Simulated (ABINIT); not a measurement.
# LaAlH6 (R-3m): a self-consistent loop beyond G0W0, cycle by cycle, part 2 of 2

How far does self-consistency move the gap of LaAlH6 (R-3m)?

ABINIT 10.8.3; PBEsol and many-body steps on it, plane waves. Known limits of the many-body steps: not at the basis limit; no spin-orbit coupling; coarse k mesh.

So far. Step 4 (G0W0): The gap on the mesh goes from 2.30 eV to 3.31 eV, a correction of +1.00 eV. Step 5 (QSGW, cycle 1): Against G0W0 in ABINIT (2×2×2 mesh, 41 bands, screening to 87.1 eV, Godby-Needs plasmon pole), the gap moves by +0.212 eV.

## Step 6: Screening, 2×2×2 mesh, 41 bands, screening to 87.1 eV

This step: RPA screening on PBEsol, plane waves, norm-conserving pseudopotentials.

run.abi

```
acell 3*1.0 Angstrom
rprim 
  3.258000458606 1.881007441796 2.097130288200
  -3.258000458606 1.881007441796 2.097130288200
  -0.000000000000 -3.762014883593 2.097130288200
ntypat 3
znucl 57 13 1
natom 8
typat 1 2 3 3 3 3 3 3
xred 
  0.500000000000 0.500000000000 0.500000000000
  0.000000000000 0.000000000000 0.000000000000
  0.939950120000 0.291822870000 0.291822870000
  0.291822870000 0.939950120000 0.291822870000
  0.291822870000 0.291822870000 0.939950120000
  0.060049880000 0.708177130000 0.708177130000
  0.708177130000 0.060049880000 0.708177130000
  0.708177130000 0.708177130000 0.060049880000
pp_dirpath "pseudos"
pseudos "La.upf, Al.upf, H.upf"
ecut 50
ngkpt 2 2 2
nshiftk 1
shiftk 0 0 0
kptopt 1
chksymbreak 0
istwfk *1
occopt 1
irdwfk 1
optdriver 3
nband 41
ecuteps 3.2
inclvkb 2
awtr 1
symchi 1
gwcalctyp 28
mbpt_sciss 2.251 eV
nqptdm 1
qptdm 
  0 0 0
indata_prefix "in"
outdata_prefix "out"
tmpdata_prefix "tmp"
```

The run is started by

```console
> OMP_NUM_THREADS=1 mpirun -n 4 abinit run.abi > log
```

Numbers of over 12 decimals in the logs are rounded to 6 here.

Output:

```text
.Version 10.8.3 of ABINIT. v10.8.2 released Aug 2026.

 Symmetries : space group R-3 m (#166); Bravais hR (rhombohedral)
[... echo of the input left out ...]
== DATASET  1 ==================================================================
-   mpi_nproc: 4, omp_nthreads: 1 (-1 if OMP is not activated)

--- !DatasetInfo
iteration_state: {dtset: 1, }
dimensions: {natom: 8, nkpt: 4, mband: 41, nsppol: 1, nspinor: 1, nspden: 1, mpw: 8790, }
cutoff_energies: {ecut:  50.0, pawecutdg:  -1.0, }
electrons: {nelect:   2.00000000E+01, charge:   0.00000000E+00, occopt:   1.00000000E+00, tsmear:   1.00000000E-02, }

 SCREENING: Calculation of the susceptibility and dielectric matrices

 Based on a program developped by R.W. Godby, V. Olevano, G. Onida, and L. Reining.
 Incorporated in ABINIT by V. Olevano, G.-M. Rignanese, and M. Torrent.
.Using double precision arithmetic ; gwpc =  8

[... cell and pseudopotentials left out ...]
--------------------------------------------------------------------------------

 ==== K-mesh for the wavefunctions ====
 Number of points in the irreducible wedge :     4
[... list of points left out ...]
 Together with 12 symmetry operations and time-reversal symmetry
 yields     8 points in the full Brillouin Zone.

 ==== Q-mesh for the screening function ====
 Number of points in the irreducible wedge :     4
[... list of points left out ...]
 Together with 12 symmetry operations and time-reversal symmetry
 yields     8 points in the full Brillouin Zone.

 setmesh: FFT mesh size selected  =    32x   32x   32
          total number of points  =        32768

 vcoul_init : cutoff-mode = AUXILIARY_FUNCTION
 q-points for optical limit:   1
     1)      0.000010    0.000020    0.000030

 Dielectric matrix will be calculated only for some
 selected q points provided by the user through the input variables
 nqptdm and qptdm

- screening: taking advantage of time-reversal symmetry
- Maximum band index for partially occupied states nbvw = 10
- Remaining bands to be divided among processors   nbcw = 31
- Number of bands treated by each node ~7

 rdqps: reading QP wavefunctions of the previous step
        looking for file in_QPS
 file not found, 1st iteration initialized with KS eigenelements

 screening : performing a first self-consistency
 update of the energies in W by a scissor operator
 applying a scissor operator of [eV] :   2.251

 Number of electrons calculated from density =   20.0000; Expected =   20.0000
 average of density, n =  0.038434
 r_s =    1.8382
 omega_plasma =   18.9109 [eV]

 calculating chi0 at frequencies [eV] :
  1    0.000000E+00    0.000000E+00
  2    0.000000E+00    1.891094E+01

--------------------------------------------------------------------------------
  q-point number  1        q = ( 0.000000, 0.000000, 0.000000) [r.l.u.]
--------------------------------------------------------------------------------
[... chi0 elements left out ...]
 For q-point:  0.000010 0.000020 0.000030
  dielectric constant =   5.9807
  dielectric constant without local fields =   6.4589

  Average fulfillment of the sum rule on Im[epsilon] for q-point    1 :     54.48  [%]
[... wings left out ...]
== END DATASET(S) ==============================================================
================================================================================

 -outvars: echo values of variables after computation  --------
           etotal      0.0000000000E+00
            nband          41
             nkpt           4
          spgroup         166
 [... the other variables as echoed above ...]

 Calculation completed.
```

Elapsed: 4.7 s, on 4 MPI ranks of Arm Neoverse V2, shared host; peak memory 0.98 GiB.

Numbers from this step:

* ε∞ with local fields, on this mesh, along the program's q direction: 5.981
* the same without local fields: 6.459
* plasma frequency: 18.91 eV
* plane waves in the screening matrix: 135

This screening uses the functional's bands under a rigid shift, the mean opening of the cycle before.

## Step 7: Screening, 2×2×2 mesh, 41 bands, screening to 87.1 eV

This step: RPA screening on PBEsol from quasiparticle energies and orbitals, plane waves, norm-conserving pseudopotentials.

run.abi, as its differences from that of step 6:

```diff
@@ -35,7 +35,9 @@
 symchi 1
+irdqps 1
 gwcalctyp 28
-mbpt_sciss 2.251 eV
-nqptdm 1
+nqptdm 3
 qptdm 
-  0 0 0
+  0.5000000000 0.0000000000 0.0000000000
+  0.5000000000 0.5000000000 0.0000000000
+  0.5000000000 0.5000000000 0.5000000000
 indata_prefix "in"
```

mrgscr.stdin

```
2
merged
q0_SCR
out_SCR
1
```

The run is started by

```console
> OMP_NUM_THREADS=1 mpirun -n 4 abinit run.abi > log; mrgscr < mrgscr.stdin
```

Output:

```text
.Version 10.8.3 of ABINIT. v10.8.2 released Aug 2026.

 Symmetries : space group R-3 m (#166); Bravais hR (rhombohedral)
[... echo of the input left out ...]
== DATASET  1 ==================================================================
-   mpi_nproc: 4, omp_nthreads: 1 (-1 if OMP is not activated)

--- !DatasetInfo
iteration_state: {dtset: 1, }
dimensions: {natom: 8, nkpt: 4, mband: 41, nsppol: 1, nspinor: 1, nspden: 1, mpw: 8790, }
cutoff_energies: {ecut:  50.0, pawecutdg:  -1.0, }
[...]
q-point number  1        q = ( 0.500000, 0.000000, 0.000000) [r.l.u.]
--------------------------------------------------------------------------------
[... chi0 elements left out ...]
  Average fulfillment of the sum rule on Im[epsilon] for q-point    2 :     68.71  [%]

--------------------------------------------------------------------------------
  q-point number  2        q = ( 0.500000, 0.500000, 0.000000) [r.l.u.]
--------------------------------------------------------------------------------
[... chi0 elements left out ...]
  Average fulfillment of the sum rule on Im[epsilon] for q-point    3 :     63.29  [%]

 [... 1 further q-points ...]
```

Run time: 3.1 s. Hardware: 4 MPI ranks; peak memory 0.48 GiB.

Numbers from this step:

* plasma frequency: 18.91 eV
* plane waves in the screening matrix: 135

This screening reads the quasiparticle levels of the cycle before.

## Step 8: QSGW, cycle 2

The corrected levels of the last cycle go back in.

This step: QSGW on PBEsol, plane waves, norm-conserving pseudopotentials.

run.abi, as its differences from that of step 7:

```diff
@@ -29,12 +29,10 @@
 irdwfk 1
-optdriver 3
+optdriver 4
 nband 41
-ecuteps 3.2
-inclvkb 2
-awtr 1
-symchi 1
-irdqps 1
 gwcalctyp 28
-nqptdm 3
-qptdm 
+ecutsigx 50
+symsigma 0
+nkptgw 4
+kptgw 
+  0.0000000000 0.0000000000 0.0000000000
   0.5000000000 0.0000000000 0.0000000000
@@ -42,2 +40,11 @@
   0.5000000000 0.5000000000 0.5000000000
+bdgw 
+  1 17
+  1 17
+  1 17
+  1 17
+ecuteps 3.2
+irdscr 1
+ppmodel 1
+irdqps 1
 indata_prefix "in"
```

The run is started by

```console
> OMP_NUM_THREADS=1 mpirun -n 4 abinit run.abi > log
```

Output:

```text
.Version 10.8.3 of ABINIT. v10.8.2 released Aug 2026.

 Symmetries : space group R-3 m (#166); Bravais hR (rhombohedral)
[... echo of the input left out ...]
== DATASET  1 ==================================================================
-   mpi_nproc: 4, omp_nthreads: 1 (-1 if OMP is not activated)

--- !DatasetInfo
iteration_state: {dtset: 1, }
dimensions: {natom: 8, nkpt: 4, mband: 41, nsppol: 1, nspinor: 1, nspden: 1, mpw: 8790, }
cutoff_energies: {ecut:  50.0, pawecutdg:  -1.0, }
[...]
.  kptgw no:  2; Maximum DeltaE = ( -15.726  -0.023) for band index:  1
.  kptgw no:  3; Maximum DeltaE = ( -16.354  -0.009) for band index:  1
.  kptgw no:  4; Maximum DeltaE = ( -16.080  -0.044) for band index:  1

== END DATASET(S) ==============================================================
================================================================================

 -outvars: echo values of variables after computation  --------
           etotal      0.0000000000E+00
            nband          41
             nkpt           4
          spgroup         166
 [... the other variables as echoed above ...]

 Calculation completed.
```

Wall time 8.6 s (4 MPI ranks); peak memory 1.3 GiB.

This step gave:

- quasiparticle gap on the mesh: 3.722 eV
- gap of the density functional on the mesh: 2.302 eV
- k of the valence top: 0.5, 0, 0
- k of the conduction bottom: 0.5, 0.5, 0
- least direct quasiparticle gap on the computed points: 4.424 eV

Against the cycle before, the gap moves by +0.203 eV.

## Step 9: Screening, 2×2×2 mesh, 41 bands, screening to 87.1 eV

This step: RPA screening on PBEsol, plane waves, norm-conserving pseudopotentials.

run.abi, as its differences from that of step 8:

```diff
@@ -29,22 +29,13 @@
 irdwfk 1
-optdriver 4
+optdriver 3
 nband 41
+ecuteps 3.2
+inclvkb 2
+awtr 1
+symchi 1
 gwcalctyp 28
-ecutsigx 50
-symsigma 0
-nkptgw 4
-kptgw 
-  0.0000000000 0.0000000000 0.0000000000
-  0.5000000000 0.0000000000 0.0000000000
-  0.5000000000 0.5000000000 0.0000000000
-  0.5000000000 0.5000000000 0.5000000000
-bdgw 
-  1 17
-  1 17
-  1 17
-  1 17
-ecuteps 3.2
-irdscr 1
-ppmodel 1
-irdqps 1
+mbpt_sciss 2.391 eV
+nqptdm 1
+qptdm 
+  0 0 0
 indata_prefix "in"
```

Output:

```text
.Version 10.8.3 of ABINIT. v10.8.2 released Aug 2026.

 Symmetries : space group R-3 m (#166); Bravais hR (rhombohedral)
[... echo of the input left out ...]
== DATASET  1 ==================================================================
-   mpi_nproc: 4, omp_nthreads: 1 (-1 if OMP is not activated)

--- !DatasetInfo
iteration_state: {dtset: 1, }
dimensions: {natom: 8, nkpt: 4, mband: 41, nsppol: 1, nspinor: 1, nspden: 1, mpw: 8790, }
cutoff_energies: {ecut:  50.0, pawecutdg:  -1.0, }
[...]
[... chi0 elements left out ...]
 For q-point:  0.000010 0.000020 0.000030
  dielectric constant =   5.8940
  dielectric constant without local fields =   6.3574

  Average fulfillment of the sum rule on Im[epsilon] for q-point    1 :     54.88  [%]
[... wings left out ...]
== END DATASET(S) ==============================================================
================================================================================

 -outvars: echo values of variables after computation  --------
           etotal      0.0000000000E+00
            nband          41
             nkpt           4
          spgroup         166
 [... the other variables as echoed above ...]

 Calculation completed.
```

Elapsed: 4.7 s, on 4 MPI ranks; peak memory 0.98 GiB; 19 s of CPU time.

Numbers from this step:

- ε∞ with local fields, on this mesh, along the program's q direction: 5.894
- the same without local fields: 6.357
- plasma frequency: 18.91 eV
- plane waves in the screening matrix: 135

This screening uses the functional's bands under a rigid shift, the mean opening of the cycle before.

## Step 10: Screening, 2×2×2 mesh, 41 bands, screening to 87.1 eV

This step: RPA screening on PBEsol from quasiparticle energies and orbitals, plane waves, norm-conserving pseudopotentials.

run.abi, as its differences from that of step 9:

```diff
@@ -35,7 +35,9 @@
 symchi 1
+irdqps 1
 gwcalctyp 28
-mbpt_sciss 2.391 eV
-nqptdm 1
+nqptdm 3
 qptdm 
-  0 0 0
+  0.5000000000 0.0000000000 0.0000000000
+  0.5000000000 0.5000000000 0.0000000000
+  0.5000000000 0.5000000000 0.5000000000
 indata_prefix "in"
```

mrgscr.stdin is that of step 7.

The run is started by

```console
> OMP_NUM_THREADS=1 mpirun -n 4 abinit run.abi > log; mrgscr < mrgscr.stdin
```

Output:

```text
.Version 10.8.3 of ABINIT. v10.8.2 released Aug 2026.

 Symmetries : space group R-3 m (#166); Bravais hR (rhombohedral)
[... echo of the input left out ...]
== DATASET  1 ==================================================================
-   mpi_nproc: 4, omp_nthreads: 1 (-1 if OMP is not activated)

--- !DatasetInfo
iteration_state: {dtset: 1, }
dimensions: {natom: 8, nkpt: 4, mband: 41, nsppol: 1, nspinor: 1, nspden: 1, mpw: 8790, }
cutoff_energies: {ecut:  50.0, pawecutdg:  -1.0, }
[...]
q-point number  1        q = ( 0.500000, 0.000000, 0.000000) [r.l.u.]
--------------------------------------------------------------------------------
[... chi0 elements left out ...]
  Average fulfillment of the sum rule on Im[epsilon] for q-point    2 :     70.69  [%]

--------------------------------------------------------------------------------
  q-point number  2        q = ( 0.500000, 0.500000, 0.000000) [r.l.u.]
--------------------------------------------------------------------------------
[... chi0 elements left out ...]
  Average fulfillment of the sum rule on Im[epsilon] for q-point    3 :     65.40  [%]

 [... 1 further q-points ...]
```

The job ended after 3.2 s (4 MPI ranks; peak memory 0.48 GiB).

This step gave:

| Item | Value |
| --- | --- |
| plasma frequency | 18.91 eV |
| plane waves in the screening matrix | 135 |

This screening reads the quasiparticle levels of the cycle before.

## Step 11: QSGW, cycle 3

This step: QSGW on PBEsol, plane waves, norm-conserving pseudopotentials.

run.abi, as its differences from that of step 10:

```diff
@@ -29,12 +29,10 @@
 irdwfk 1
-optdriver 3
+optdriver 4
 nband 41
-ecuteps 3.2
-inclvkb 2
-awtr 1
-symchi 1
-irdqps 1
 gwcalctyp 28
-nqptdm 3
-qptdm 
+ecutsigx 50
+symsigma 0
+nkptgw 4
+kptgw 
+  0.0000000000 0.0000000000 0.0000000000
   0.5000000000 0.0000000000 0.0000000000
@@ -42,2 +40,11 @@
   0.5000000000 0.5000000000 0.5000000000
+bdgw 
+  1 17
+  1 17
+  1 17
+  1 17
+ecuteps 3.2
+irdscr 1
+ppmodel 1
+irdqps 1
 indata_prefix "in"
```

The run is started by

```console
> OMP_NUM_THREADS=1 mpirun -n 4 abinit run.abi > log
```

Output:

```text
.Version 10.8.3 of ABINIT. v10.8.2 released Aug 2026.

 Symmetries : space group R-3 m (#166); Bravais hR (rhombohedral)
[... echo of the input left out ...]
== DATASET  1 ==================================================================
-   mpi_nproc: 4, omp_nthreads: 1 (-1 if OMP is not activated)

--- !DatasetInfo
iteration_state: {dtset: 1, }
dimensions: {natom: 8, nkpt: 4, mband: 41, nsppol: 1, nspinor: 1, nspden: 1, mpw: 8790, }
cutoff_energies: {ecut:  50.0, pawecutdg:  -1.0, }
[...]
.  kptgw no:  2; Maximum DeltaE = (  25.551   6.128) for band index:  1
.  kptgw no:  3; Maximum DeltaE = (  24.225   6.283) for band index:  1
.  kptgw no:  4; Maximum DeltaE = (  24.888   5.652) for band index:  1

== END DATASET(S) ==============================================================
================================================================================

 -outvars: echo values of variables after computation  --------
           etotal      0.0000000000E+00
            nband          41
             nkpt           4
          spgroup         166
 [... the other variables as echoed above ...]

 Calculation completed.
```

It took 8.5 s on 4 MPI ranks; peak memory 1.3 GiB.

Numbers from this step:

```
quasiparticle gap on the mesh                         : 3.731 eV
gap of the density functional on the mesh             : 2.302 eV
k of the valence top                                  : 0.5, 0, 0
k of the conduction bottom                            : 0.5, 0.5, 0
least direct quasiparticle gap on the computed points : 4.425 eV
```

Against the cycle before, the gap moves by +0.009 eV.

## Step 12: The runs together

Times are wall times on 4 MPI ranks of Arm Neoverse V2, shared host, good to a factor of about two. A run's time includes the screening step that it read.

```tsv
run	mesh	bands	screening cutoff (eV)	DFT gap (eV)	gap on the mesh (eV)	direct (eV)	ε∞ used	time
G0W0	2×2×2	41	87.1	2.302	3.307	3.990	8.08	8.9 s
QSGW, cycle 1	2×2×2	41	87.1	2.302	3.519	4.207	8.08	13 s
QSGW, cycle 2	2×2×2	41	87.1	2.302	3.722	4.424	5.98	16 s
QSGW, cycle 3	2×2×2	41	87.1	2.302	3.731	4.425	5.89	16 s
```

## Step 13: What came out

* G0W0: 3.307 eV
* QSGW, cycle 1: 3.519 eV
* QSGW, cycle 2: 3.722 eV
* QSGW, cycle 3: 3.731 eV
* known limits: not at the basis limit; no spin-orbit coupling; coarse k mesh

Only the bands that the input lists are updated; the others, empty or deep, keep the functional's energies or take a rigid shift. QSGW ends at 3.73 eV, +0.42 eV from G0W0, after 3 cycles that took 41 s beside the first screening; the last moved the gap by 0.009 eV. Bands and cutoff are finite, so the gap is not at the basis limit. The miss can reach some tenths of an eV and take either sign; the mesh is an error of its own. The 2×2×2 mesh is coarse for this cell, which bears on the long-range parts of exchange and screening. In the updated screening the q = 0 part is built from Kohn-Sham bands under a rigid shift, the other q from the quasiparticle levels. The many-body steps are scalar-relativistic: spin-orbit coupling is not in them.

[Paths, hosts, dates, memory and timing lines, banners, echoed tables and standing remarks are left out of the program output.]

[Logs are printed without paths, hosts, clocks, repeated set-up lines and the standing remarks that a program may print on its own settings, such as how far it seeks lower states.]

[Runs of the session that timed out or met a known fault of the program may be left out.]

[Hosts, paths, dates, database ids (printed as entryN), source tags and the programs' standing remarks are cut or masked in the printed files.]

[G0W0 gaps are taken among the corrected bands and points alone; a level outside them can change the order at an edge.]

[Where the unnamed code stands beside ABINIT at settings called matched, ABINIT's density can come from a denser mesh and the files from another edition; pairs whose starting gaps differed by over 0.03 eV were left out, so agreement reads better than it is.]
